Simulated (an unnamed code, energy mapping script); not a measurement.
# CaMn2As2: energy mapping under PBE

Wanted: the magnetic order of CaMn2As2, its couplings and an estimate of its ordering temperature, by PBE.

Calculated with the unnamed code; PBE; plane waves, collinear spin, no spin–orbit coupling.

In doubt: warnings of the run leave room for a lower electronic state (steps 2, 4, 5, 6), so energies may not be the lowest and differences between runs may mislead.

### 1. Starting point

Symmetry: P-3m1, No. 164, trigonal system. The conventional cell has a = 4.000 Å, b = 4.000 Å, c = 6.996 Å, α = 90.00°, β = 90.00°, γ = 120.00°. Nearest to Ca lie 6 As at 2.99 Å. Nearest to Mn lie 4 As at 2.41 to 2.44 Å. Nearest to As lie 4 Mn at 2.41 to 2.44 Å and 3 Ca at 2.99 Å. Farther neighbours are not listed.

The cell comes from a database of computed structures, and need not be the one that the compound takes in experiment.

No correction acts on the open shell here, which makes this the cheap baseline.

### 2. Run 1 (parallel; cell A, 5 atoms)

The parallel order is the zero of energy for this cell and mesh.

Input file input.yaml:

```yaml
crystal:
  lattice:
    - [4.000337713, 0.0, 0.0]
    - [-2.000168856, 3.464394083, 0.0]
    - [0.0, 0.0, 6.995535]
  atoms:
    - { symbol: Ca, position: [0.0, 0.0, 0.0] }
    - { symbol: Mn, position: [0.333333333, 0.666666667, 0.615869], spin: 3.5 }
    - { symbol: Mn, position: [0.666666667, 0.333333333, 0.384131], spin: 3.5 }
    - { symbol: As, position: [0.666666667, 0.333333333, 0.729099] }
    - { symbol: As, position: [0.333333333, 0.666666667, 0.270901] }
magnetization:
  spin_polarized: true
kpoints:
  mp_grid: { grid: [13, 13, 6] }
hamiltonian:
  xc: pbe
scf:
  occupations: { method: fermi_dirac, width: 0.1 }
output:
  eigenvalues: true
```

On the command line:

```sh
$ dft run input.yaml --threads 8 --pin off --max-ram 61440MiB --backend cuda --events-out ev --progress --plain --runs-dir out --max-vram 78GiB
```

Numbers of over 12 decimals in the logs are rounded to 6 here.

Log:

```text
Engine: dft, aarch64-unknown-linux-gnu
Pseudopotentials: kind: paw
Pseudopotential: Ca, paw, valence charge 10, recommended cutoff 420 eV (normal), Ca.paw
Pseudopotential: Mn, paw, valence charge 15, recommended cutoff 420 eV (normal), Mn.paw
Pseudopotential: As, paw, valence charge 15, recommended cutoff 420 eV (normal), As.paw
Functional definition: PBE
  parameter kappa = 0.804
  parameter beta = 0.066725
  exchange = pbe_x(kappa = kappa, mu = beta*pi^2/3)
  correlation = pbe_c(beta = beta)
device memory: the entry about to start is reckoned to put 12.4 GiB on a device that reports 131.3 GiB free (of which the cap on the GPU budget leaves the run 78.0 GiB)
GPU FFT provider: cuFFT
GPU libraries: cuBLAS 13.8.1, cuFFT 12.4.0, cuSOLVER 12.3.2
GPU matrix products: emulated (plane waves: as basis.precision tells), large ones in fixed point in workspaces of 1.00 GiB
Crystal: 5 atoms, lattice volume = 96.949 Å³
Basis set: ecut = 420 eV, 1919 PW (Γ)
Bands: 47, of which v1, the nominal top of the filled ones, is band 35 counted from 1 (34 counted from 0)
Symmetry: 12 space group operations
Space group: P-3m1 (ITA 164), of the structure as read, at distance tolerance 4.6e-5 Å
Magnetic group: BNS 164.85 (UNI 1315), of the structure as read, at distance tolerance 4.6e-5 Å
k-points: 112 of 1014
Non-local potential: Ca, projectors of the file, l = 0: 3, l = 1: 2, l = 2: 2
Non-local potential: Mn, projectors of the file, l = 0: 3, l = 1: 2, l = 2: 3, l = 3: 1
Non-local potential: As, projectors of the file, l = 0: 2, l = 1: 2, l = 2: 3, l = 3: 1
PAW form: soft (Blöchl's): semilocal exchange-correlation on the pseudo side does not see the compensation charge
PAW one-centre angular grid: Ca, 110 points (default); XC on 64 Gauss nodes
PAW one-centre angular grid: Mn, 590 points (default); XC on 64 Gauss nodes
PAW one-centre angular grid: As, 590 points (default); XC on 64 Gauss nodes
Initial density: superposition of atomic densities (chi_scale 0.1, normalization cell, long waves kept (reshape's long-wave potential 0.10 eV rms))
Starting moments: Σ|m| = 7 μB on 2 of 5 sites
Initial wavefunctions: pseudopotential atomic-orbital guess
GPU buffer pool allocated for 34992 grid points (all kernels)
GPU transforms: local potential and band sums: pruned to the plane-wave sphere, on 25×27×48
Functional: x = pbe(κ = 0.804, μ = 0.219515), c = pbe(β = 0.066725)
SCF iter   1: F=—  HF=-19328.839775 eV  |F-HF|=—  |Δ(HF+E_count)|=         —  Δρ=2.99e-2 (↑2.73e-2 ↓2.99e-2)  dr2=6.21e0  dr2_m=1.11e-1  M=6.095 μB ∫|m|=6.699 μB  β_m=0.30  ethr=3.10e-3  ⟨swp⟩=8.9  Hψ=47062  notcnv=0
Mixer restart at iter 1: flushing history
preconditioner: auto → Kerker (q_TF=auto, 2.584 Å⁻¹)  [metal: Δε(μ)=0.004 eV  Ē_g=6.282 eV  σ=0.100 eV  W_gap=0.01  n_scr=34 (ndim 8)  ℏωp=19.2 eV  f_vac=0.000  D(μ)=5.67/eV (n_scr^D=54)]
spin=Collinear: Kerker preconditioning applied to the charge; magnetization (m = ρ↑ − ρ↓) channel mixes plain (no charge-response kernel on spin).
SCF iter   2: F=—  HF=-19328.614367 eV  |F-HF|=—  |Δ(HF+E_count)|=   2.25e-1  Δρ=2.61e-2 (↑1.90e-2 ↓2.61e-2)  dr2=2.57e0  dr2_m=1.60e-1  M=5.852 μB ∫|m|=6.446 μB  β_m=0.61  ethr=3.10e-3  ⟨swp⟩=2.7  Hψ=14826  notcnv=0  defer=112
SCF iter   3: F=—  HF=-19329.219791 eV  |F-HF|=—  |Δ(HF+E_count)|=   6.05e-1  Δρ=1.42e-2 (↑1.31e-2 ↓1.42e-2)  dr2=2.44e-1  dr2_m=1.28e-1  M=5.302 μB ∫|m|=5.931 μB  β_m=0.81  ethr=3.10e-3  ⟨swp⟩=3.0  Hψ=23017  notcnv=0  defer=177
SCF iter   4: F=—  HF=-19329.234921 eV  |F-HF|=—  |Δ(HF+E_count)|=         —  Δρ=1.03e-2 (↑1.03e-2 ↓2.45e-3)  dr2=1.78e-1  dr2_m=2.23e-2  M=5.274 μB ∫|m|=5.886 μB  β_m=0.81  ethr=3.48e-4  ⟨swp⟩=2.9  Hψ=22156  notcnv=0  defer=364
Mixer restart at iter 4: flushing history
SCF iter   5: F=—  HF=-19329.209296 eV  |F-HF|=—  |Δ(HF+E_count)|=   2.56e-2  Δρ=1.39e-2 (↑1.39e-2 ↓4.06e-3)  dr2=2.12e-1  dr2_m=2.38e-2  M=5.106 μB ∫|m|=5.711 μB  β_m=0.52  ethr=2.54e-4  ⟨swp⟩=2.7  Hψ=22339  notcnv=0  defer=392
SCF iter   6: F=—  HF=-19329.178288 eV  |F-HF|=—  |Δ(HF+E_count)|=   3.10e-2  Δρ=2.01e-3 (↑2.01e-3 ↓1.93e-3)  dr2=1.19e-2  dr2_m=7.05e-5  M=5.211 μB ∫|m|=5.812 μB  β_m=0.80  ethr=2.54e-4  ⟨swp⟩=2.4  Hψ=17947  notcnv=0  defer=336
SCF iter   7: F=—  HF=-19329.186487 eV  |F-HF|=—  |Δ(HF+E_count)|=   8.20e-3  Δρ=9.87e-4 (↑5.12e-4 ↓9.87e-4)  dr2=2.13e-3  dr2_m=3.17e-4  M=5.261 μB ∫|m|=5.857 μB  β_m=0.84  ethr=1.70e-5  ⟨swp⟩=2.1  Hψ=18416  notcnv=0  defer=336
SCF iter   8: F=—  HF=-19329.186380 eV  |F-HF|=—  |Δ(HF+E_count)|=   1.07e-4  Δρ=6.70e-4 (↑6.70e-4 ↓2.79e-4)  dr2=5.59e-4  dr2_m=1.40e-4  M=5.272 μB ∫|m|=5.870 μB  β_m=0.92  ethr=3.04e-6  ⟨swp⟩=2.0  Hψ=16839  notcnv=0  defer=336
SCF iter   9: F=—  HF=-19329.186364 eV  |F-HF|=—  |Δ(HF+E_count)|=   1.62e-5  Δρ=2.86e-4 (↑2.86e-4 ↓1.16e-4)  dr2=1.75e-4  dr2_m=1.04e-5  M=5.269 μB ∫|m|=5.868 μB  β_m=0.96  ethr=7.99e-7  ⟨swp⟩=2.2  Hψ=15982  notcnv=0  defer=336
SCF iter  10: F=—  HF=-19329.186367 eV  |F-HF|=—  |Δ(HF+E_count)|=   3.14e-6  Δρ=8.72e-5 (↑8.72e-5 ↓4.62e-5)  dr2=2.56e-5  dr2_m=9.75e-7  M=5.265 μB ∫|m|=5.864 μB  β_m=0.98  ethr=2.49e-7  ⟨swp⟩=2.6  Hψ=17224  notcnv=0  defer=336
SCF iter  11: F=—  HF=-19329.186369 eV  |F-HF|=—  |Δ(HF+E_count)|=   1.44e-6  Δρ=4.19e-5 (↑4.19e-5 ↓2.04e-5)  dr2=5.48e-6  dr2_m=1.23e-7  M=5.265 μB ∫|m|=5.864 μB  β_m=0.94  ethr=3.66e-8  ⟨swp⟩=2.0  Hψ=12252  notcnv=0  defer=336
SCF iter  12: F=—  HF=-19329.186368 eV  |F-HF|=—  |Δ(HF+E_count)|=   5.33e-7  Δρ=5.84e-6 (↑5.84e-6 ↓5.20e-6)  dr2=2.55e-7  dr2_m=3.72e-10  M=5.265 μB ∫|m|=5.864 μB  β_m=0.97  ethr=7.84e-9  ⟨swp⟩=2.0  Hψ=11915  notcnv=0  defer=336
SCF iter  13: F=—  HF=-19329.186368 eV  |F-HF|=—  |Δ(HF+E_count)|=   1.49e-8  Δρ=5.16e-6 (↑5.16e-6 ↓2.85e-6)  dr2=8.30e-8  dr2_m=1.32e-9  M=5.265 μB ∫|m|=5.864 μB  β_m=0.99  ethr=3.64e-10  ⟨swp⟩=1.6  Hψ=10877  notcnv=0  defer=336
SCF iter  14: F=-19329.186368 eV  HF=-19329.186368 eV  |F-HF|=8.80e-10  |Δ(HF+E_count)|=   6.60e-9  Δρ=7.25e-7 (↑2.97e-7 ↓7.25e-7)  dr2=1.23e-9  dr2_m=7.26e-11  M=5.265 μB ∫|m|=5.864 μB  ethr=1.19e-10  ⟨swp⟩=6.6  Hψ=31165  notcnv=0
SCF 1 converged in 14 iterations: F = -19329.186368 eV  dr2 = 1.23e-9
  greatest PAW one-centre occupation: 1.001 electrons in one spin orbital (limit 2), on the Mn atom at site 2 (counted from 0), in its partial waves of l = 1
WARN: an SCF from antiferromagnetic starting moments (0.00, -3.50, 3.50, 0.00, 0.00 Bohr magnetons, atom by atom) was not made, by what the run has read of turns of its moments that order reads lower: the deck asks for what bars it, or types moments that do (magnetization.spin_polarized, in the input reference, names some of the keys), or the run goes by scf.lower_state_search: light, the default, which as a rule tries one only behind a close that has lost an order of both signs, or on which an open d or half-filled 4f shell of a PAW file has lost a moment that was set nearer to Hund's than to what is left; [rest of the remark cut]
SCF converged after 14 iterations
Magnetization: 5.2649 μB (37.6324 up, 32.3676 down)
Absolute magnetization: 5.8613 μB (∫|ρ↑−ρ↓|, with the PAW one-centre terms)
Spin contamination: 0.2029 ħ² per cell (⟨S²⟩ above its minimum at these occupations)
Per-site moments (μB) at R_I (Å): [(6.18275620496836e-5, 1.232376), (2.527136, 0.995460), (2.527136, 0.995460), (-0.088042, 0.995460), (-0.088042, 0.995460)]
Free energy (F): -19329.186368 eV
Harris-Foulkes:  -19329.186368 eV  (|F-HF|=8.80e-10)
Internal energy: -19329.061120 eV  (E = F + TS)
E sigma→0 (E₀):  -19329.123744 eV
Entropy (-TS):   -0.125248 eV (-25.050 meV/atom)
Fermi energy:    11.270819 eV
--- Per-component energies (eV) ---
  E_band       = -1116.457591
  E_kinetic    = 1097.988288
  E_local      = -9459.220860  (includes V_loc(G=0)·N_el)
  E_nonlocal   = -786.907437
  E_hartree    = 4430.803129
  E_xc         = -523.755290
  E_vxc        = -621.844168  (∫ρ·V_xc dr)
  E_paw        = -7135.079021  (= ΣΔE_a)
  E_vpaw       = -208.076753  (= ΣTr[D̂ρ^β])
  E_aug_tail   = -0.000008  (compensation charges beyond the density's cutoff)
  E_ewald      = -6952.889921
  E_smearing   = -0.125248  (= −TS)
  E_closure    = -0.000000  (closes the sum)
  Σ components = -19329.186368   (vs F -19329.186368, Δ=0.00e0)
--- Band table (eV; the first three rows and the last of 224) ---
  k-point 0 ↑: bands = [... 31 lower, 9.2797, 9.8006, 10.2131, 10.2131, 12.1147, 12.1147, 13.1448, 13.1711, ... 8 higher]
  k-point 1 ↑: bands = [... 31 lower, 9.2995, 9.7944, 10.1980, 10.1980, 12.1542, 12.1542, 12.2737, 13.3468, ... 8 higher]
  k-point 2 ↑: bands = [... 31 lower, 9.3405, 9.7819, 10.1667, 10.1667, 11.6659, 12.2627, 12.2627, 13.0240, ... 8 higher]
  k-point 111 ↓: bands = [... 31 lower, 11.1057, 11.1532, 11.3042, 12.1301, 12.5130, 12.5703, 13.0493, 13.1544, ... 8 higher]
```

Elapsed: 2.9 s, on 1 × NVIDIA GB200 with 8 threads of Arm Neoverse V2, shared host; peak memory 1.1 GiB.

Reading the cycles: dr2 is the Hartree energy of the density residual (eV), the measure of convergence; HF is the Harris–Foulkes estimate of the energy, which meets the free energy F at convergence.

Spin moment in the sphere by atom:

```
atom  spin moment in the sphere (μB)
 Ca1                            0.00
 Mn2                            2.53
 Mn3                            2.53
 As4                           -0.09
 As5                           -0.09
```

The run ends ferromagnetic.

### 3. Compensated +− start in cell A (5 atoms)

This order reverses 3 of the 3 neighbours at 2.82 Å, 0 of the 6 neighbours at 4.00 Å and 3 of the 3 neighbours at 4.89 Å, counted for an average magnetic atom.

input.yaml, the sections that differ from step 2:

```yaml
crystal:
  lattice:
    - [4.000337713, 0.0, 0.0]
    - [-2.000168856, 3.464394083, 0.0]
    - [0.0, 0.0, 6.995535]
  atoms:
    - { symbol: Ca, position: [0.0, 0.0, 0.0] }
    - { symbol: Mn, position: [0.333333333, 0.666666667, 0.615869], spin: 3.5 }
    - { symbol: Mn, position: [0.666666667, 0.333333333, 0.384131], spin: -3.5 }
    - { symbol: As, position: [0.666666667, 0.333333333, 0.729099] }
    - { symbol: As, position: [0.333333333, 0.666666667, 0.270901] }
# magnetization, kpoints, hamiltonian, scf, output: as in step 2
```

Log:

```text
[...]
GPU FFT provider: cuFFT
GPU libraries: cuBLAS 13.8.1, cuFFT 12.4.0, cuSOLVER 12.3.2
[...]
Crystal: 5 atoms, lattice volume = 96.949 Å³
Basis set: ecut = 420 eV, 1919 PW (Γ)
Bands: 47, of which v1, the nominal top of the filled ones, is band 35 counted from 1 (34 counted from 0)
Symmetry: 6 space group operations
[...]
k-points: 112 of 1014 (time reversal used)
[...]
Starting moments: Σ|m| = 7 μB on 2 of 5 sites
Starting magnetic order: antiferromagnet; an inversion exchanges its spin sublattices: spin-degenerate at every k-point
[...]
GPU buffer pool allocated for 34992 grid points (all kernels)
[...]
SCF iter   1: F=—  HF=-19329.328304 eV  |F-HF|=—  |Δ(HF+E_count)|=         —  Δρ=2.92e-2 (↑2.91e-2 ↓2.92e-2)  dr2=5.51e0  dr2_m=1.85e-1  M=-0.002 μB ∫|m|=7.416 μB  β_m=0.30  ethr=3.10e-3  ⟨swp⟩=8.6  Hψ=47574  notcnv=0  defer=28
[...]
SCF iter  14: F=-19329.572153 eV  HF=-19329.572153 eV  |F-HF|=1.83e-8  |Δ(HF+E_count)|=   1.51e-8  Δρ=1.68e-6 (↑1.68e-6 ↓1.64e-6)  dr2=1.87e-8  dr2_m=2.63e-11  M=-0.000 μB ∫|m|=7.295 μB  ethr=8.71e-11  ⟨swp⟩=6.4  Hψ=34357  notcnv=0
SCF 1 converged in 14 iterations: F = -19329.572153 eV  dr2 = 1.87e-8
[...]
SCF converged after 14 iterations
Magnetization: -0.0000 μB (35.0000 up, 35.0000 down)
Absolute magnetization: 7.3001 μB (∫|ρ↑−ρ↓|, with the PAW one-centre terms)
[...]
Per-site moments (μB) at R_I (Å): [(-1.5796730252722354e-8, 1.232376), (3.154643, 0.995460), (-3.154643, 0.995460), (-0.015086, 0.995460), (0.015087, 0.995460)]
Free energy (F): -19329.572153 eV
[...]
Internal energy: -19329.488963 eV  (E = F + TS)
E sigma→0 (E₀):  -19329.530558 eV
Entropy (-TS):   -0.083190 eV (-16.638 meV/atom)
Fermi energy:    11.493588 eV
[...]
--- Band table (eV; the first three rows and the last of 224) ---
  k-point 0 ↑: bands = [... 31 lower, 9.6121, 10.9671, 11.8216, 11.8216, 12.6586, 12.6586, 13.2662, 13.7821, ... 8 higher]
  k-point 1 ↑: bands = [... 31 lower, 9.6415, 10.8235, 11.7810, 11.7810, 12.6618, 12.6618, 12.9282, 14.2176, ... 8 higher]
  k-point 2 ↑: bands = [... 31 lower, 9.7022, 10.5462, 11.6974, 11.6974, 12.6760, 12.6760, 12.7087, 14.0507, ... 8 higher]
  k-point 111 ↓: bands = [... 31 lower, 9.3146, 9.5435, 10.0181, 10.1759, 11.7586, 12.0702, 12.4510, 13.0077, ... 8 higher]
```

It took 2.8 s on 1 × NVIDIA GB200 with 8 threads; peak memory 1.1 GiB.

Spin moment in the sphere by atom:

```
atom  spin moment in the sphere (μB)
 Ca1                            0.00
 Mn2                            3.15
 Mn3                           -3.15
 As4                           -0.02
 As5                            0.02
```

The run ends antiferromagnetic, 203.41 meV a magnetic atom below the parallel order of its cell (energies taken at zero occupation width, not the printed F).

### 4. Run 3 (parallel; cell B, 10 atoms)

A new cell needs its own zero of energy.

Input file input.yaml:

```yaml
crystal:
  lattice:
    - [-4.000337713, 0.0, 0.0]
    - [1.0e-09, 6.928788166, 0.0]
    - [2.000168856, -3.464394083, -6.995535]
  atoms:
    - { symbol: Ca, position: [0.0, 0.0, 0.0] }
    - { symbol: Ca, position: [0.5, 0.5, 0.0] }
    - { symbol: Mn, position: [0.6920655, 0.025398833, 0.384131], spin: 3.5 }
    - { symbol: Mn, position: [0.1920655, 0.525398833, 0.384131], spin: 3.5 }
    - { symbol: Mn, position: [0.3079345, 0.974601167, 0.615869], spin: 3.5 }
    - { symbol: Mn, position: [0.8079345, 0.474601167, 0.615869], spin: 3.5 }
    - { symbol: As, position: [0.135450499, 0.802117166, 0.270901] }
    - { symbol: As, position: [0.6354505, 0.302117167, 0.270901] }
    - { symbol: As, position: [0.8645495, 0.197882834, 0.729099] }
    - { symbol: As, position: [0.3645495, 0.697882833, 0.729099] }
magnetization:
  spin_polarized: true
kpoints:
  mp_grid: { grid: [11, 7, 11] }
hamiltonian:
  xc: pbe
scf:
  occupations: { method: fermi_dirac, width: 0.1 }
output:
  eigenvalues: true
```

Log:

```text
[...]
Crystal: 10 atoms, lattice volume = 193.899 Å³
Basis set: ecut = 420 eV, 3823 PW (Γ)
Bands: 93, of which v1, the nominal top of the filled ones, is band 70 counted from 1 (69 counted from 0)
Symmetry: 8 space group operations
[...]
k-points: 234 of 847
[...]
Starting moments: Σ|m| = 14 μB on 4 of 10 sites
[...]
SCF 1 converged in 15 iterations: F = -38658.372837 eV  dr2 = 4.58e-9
[...]
SCF converged after 15 iterations
[...]
Free energy (F): -38658.372837 eV
[...]
Internal energy: -38658.121816 eV  (E = F + TS)
E sigma→0 (E₀):  -38658.247326 eV
Entropy (-TS):   -0.251021 eV (-25.102 meV/atom)
Fermi energy:    11.270158 eV
[...]
--- Band table (eV; the first three rows and the last of 468) ---
[...]
```

It took 19 s on 1 × NVIDIA GB200 with 8 threads; peak memory 1.4 GiB.

The run ends ferromagnetic. For each magnetic atom its energy differs from the parallel run of the first cell by 0.04 meV, an error that one common reference would have brought in.

### 5. Run 4 (compensated +−+−; cell B, 10 atoms)

This order reverses 1 of the 3 neighbours at 2.82 Å, 4 of the 6 neighbours at 4.00 Å and 3 of the 3 neighbours at 4.89 Å, counted for an average magnetic atom.

Edit input.yaml of step 4 so:

```diff
@@ -9,5 +9,5 @@
     - { symbol: Mn, position: [0.6920655, 0.025398833, 0.384131], spin: 3.5 }
-    - { symbol: Mn, position: [0.1920655, 0.525398833, 0.384131], spin: 3.5 }
+    - { symbol: Mn, position: [0.1920655, 0.525398833, 0.384131], spin: -3.5 }
     - { symbol: Mn, position: [0.3079345, 0.974601167, 0.615869], spin: 3.5 }
-    - { symbol: Mn, position: [0.8079345, 0.474601167, 0.615869], spin: 3.5 }
+    - { symbol: Mn, position: [0.8079345, 0.474601167, 0.615869], spin: -3.5 }
     - { symbol: As, position: [0.135450499, 0.802117166, 0.270901] }
```

Log:

```text
[...]
Crystal: 10 atoms, lattice volume = 193.899 Å³
Basis set: ecut = 420 eV, 3823 PW (Γ)
Bands: 93, of which v1, the nominal top of the filled ones, is band 70 counted from 1 (69 counted from 0)
Symmetry: 4 space group operations
[...]
k-points: 234 of 847
[...]
Starting moments: Σ|m| = 14 μB on 4 of 10 sites
[...]
SCF 1 converged in 14 iterations: F = -38658.581804 eV  dr2 = 5.25e-8
[...]
SCF converged after 14 iterations
[...]
Free energy (F): -38658.581804 eV
[...]
Internal energy: -38658.368485 eV  (E = F + TS)
E sigma→0 (E₀):  -38658.475144 eV
Entropy (-TS):   -0.213319 eV (-21.332 meV/atom)
Fermi energy:    11.254551 eV
[...]
--- Band table (eV; the first three rows and the last of 468) ---
[...]
```

Wall time 19 s (1 × NVIDIA GB200 with 8 threads); peak memory 1.4 GiB.

The run ends antiferromagnetic, 56.95 meV a magnetic atom below the parallel order of its cell (energies taken at zero occupation width, not the printed F).

### 6. Run 5 (compensated +−−+; cell B, 10 atoms)

This order reverses 2 of the 3 neighbours at 2.82 Å, 4 of the 6 neighbours at 4.00 Å and 0 of the 3 neighbours at 4.89 Å, counted for an average magnetic atom.

Edit input.yaml of step 5 so:

```diff
@@ -10,4 +10,4 @@
     - { symbol: Mn, position: [0.1920655, 0.525398833, 0.384131], spin: -3.5 }
-    - { symbol: Mn, position: [0.3079345, 0.974601167, 0.615869], spin: 3.5 }
-    - { symbol: Mn, position: [0.8079345, 0.474601167, 0.615869], spin: -3.5 }
+    - { symbol: Mn, position: [0.3079345, 0.974601167, 0.615869], spin: -3.5 }
+    - { symbol: Mn, position: [0.8079345, 0.474601167, 0.615869], spin: 3.5 }
     - { symbol: As, position: [0.135450499, 0.802117166, 0.270901] }
```

Log:

```text
[...]
Crystal: 10 atoms, lattice volume = 193.899 Å³
Basis set: ecut = 420 eV, 3823 PW (Γ)
Bands: 93, of which v1, the nominal top of the filled ones, is band 70 counted from 1 (69 counted from 0)
Symmetry: 4 space group operations
[...]
k-points: 234 of 847
[...]
Starting moments: Σ|m| = 14 μB on 4 of 10 sites
[...]
SCF 1 converged in 14 iterations: F = -38658.864602 eV  dr2 = 3.33e-8
[...]
SCF converged after 14 iterations
[...]
Free energy (F): -38658.864602 eV
[...]
Internal energy: -38658.704953 eV  (E = F + TS)
E sigma→0 (E₀):  -38658.784778 eV
Entropy (-TS):   -0.159649 eV (-15.965 meV/atom)
Fermi energy:    11.341337 eV
[...]
--- Band table (eV; the first three rows and the last of 468) ---
[...]
```

Elapsed: 18 s, on 1 × NVIDIA GB200 with 8 threads; peak memory 1.3 GiB.

The run ends antiferromagnetic, 134.36 meV a magnetic atom below the parallel order of its cell (energies taken at zero occupation width, not the printed F).

[end of part 1 of 2]

[Logs and program files are shortened in this print: banners, set-up blocks, solver, clock and traceback lines can be left out without a mark of their own.]

[Logs are printed without paths, hosts, clocks, repeated set-up lines and the standing remarks that a program may print on its own settings, such as how far it seeks lower states.]

[Hosts, paths, dates, database ids (printed as entryN), source tags and the programs' standing remarks are cut or masked in the printed files.]

[Where a cell is said to come from a database of computed structures, the database is the Materials Project.]
